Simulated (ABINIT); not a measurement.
A series of runs on SnS2 (Berndtite-2T).

The database entry behind the starting cell differs from later determinations by our own check (c about 0.5 % short), so it need not match the best structure at ambient conditions.

```
Sn S
1.0
     3.63900    0.00000    0.00000
    -1.81950    3.15147    0.00000
     0.00000    0.00000    5.86800
Sn S
1 2
Direct
  0.00000 0.00000 0.00000
  0.33333 0.66667 0.25000
  0.66667 0.33333 0.75000
```

The cell and positions come from the Crystallography Open Database and are kept as given unless a step says otherwise.

One G0W0 run on PBEsol (3×3×2 mesh, 160 bands, screening to 130.6 eV, Godby-Needs plasmon pole) corrected all points of the mesh. The rows give the lowest empty level at some of them and its correction, each set counted from its own valence top. Program: ABINIT 10.8.3.

```csv
k point,PBEsol level (eV),correction (eV)
"(0.333, 0.000, 0.500)",1.819,0.981
"(0.333, 0.333, 0.000)",1.95,0.947
"(0.333, 0.333, 0.500)",3.029,1.053
"(0.000, 0.000, 0.500)",3.054,1.076
```

Question: Fit the values against the PBEsol level by a straight line and predict the withheld point, (0.333, 0.000, 0.000) (PBEsol level = 2.045). How good is the prediction?

Least squares: the means are x = 2.463 and y = 1.014 eV; Σ(x − x̄)(y − ȳ) = 0.1138 and Σ(x − x̄)² = 1.349, so the slope is 0.08435.

correction: 0.806 +0.0843 x eV, with an r.m.s. residual of 0.018 eV. It predicts 0.979 eV; the run gave 0.994 eV, a miss of +0.015 eV, 12 % of the range of the series. The form holds roughly.

A rigid shift has slope zero. Here the lowest empty band is stretched by 8.4 %, and over these points the correction spans 0.13 eV.

Limits: not at the basis limit; no spin-orbit coupling; coarse k mesh.

Wall times in the study that this comes from, which may hold more runs than are used here (ABINIT, PBEsol, SnS2, 3 atoms, cutoff 38 Ha), all on 4 MPI ranks of Arm Neoverse V1, shared host:

| run | k-mesh | bands | screening cutoff | frequencies | wall time |
| --- | --- | --- | --- | --- | --- |
| SCF | 6×6×4 | – | – | – | 28 s |
| states at fixed density | 3×3×2 | 176 | – | – | 63 s |
| screening | 3×3×2 | 160 | 4.8 Ha | plasmon pole | 31 s |
| G0W0 self-energy | 3×3×2 | 160 | 4.8 Ha | plasmon pole | 69 s |

Each time is that of one step. Some steps read the files of earlier runs, which need not all be listed here.

[Paths, hosts, dates, memory and timing lines, banners, echoed tables and standing remarks are left out of the program output.]

[Logs are printed without paths, hosts, clocks, repeated set-up lines and the standing remarks that a program may print on its own settings, such as how far it seeks lower states.]

[Runs of the session that timed out or met a known fault of the program may be left out.]

[Hosts, paths, dates, database ids (printed as entryN), source tags and the programs' standing remarks are cut or masked in the printed files.]

[G0W0 gaps are taken among the corrected bands and points alone; a level outside them can change the order at an edge.]

[Where the unnamed code stands beside ABINIT at settings called matched, ABINIT's density can come from a denser mesh and the files from another edition; pairs whose starting gaps differed by over 0.03 eV were left out, so agreement reads better than it is.]
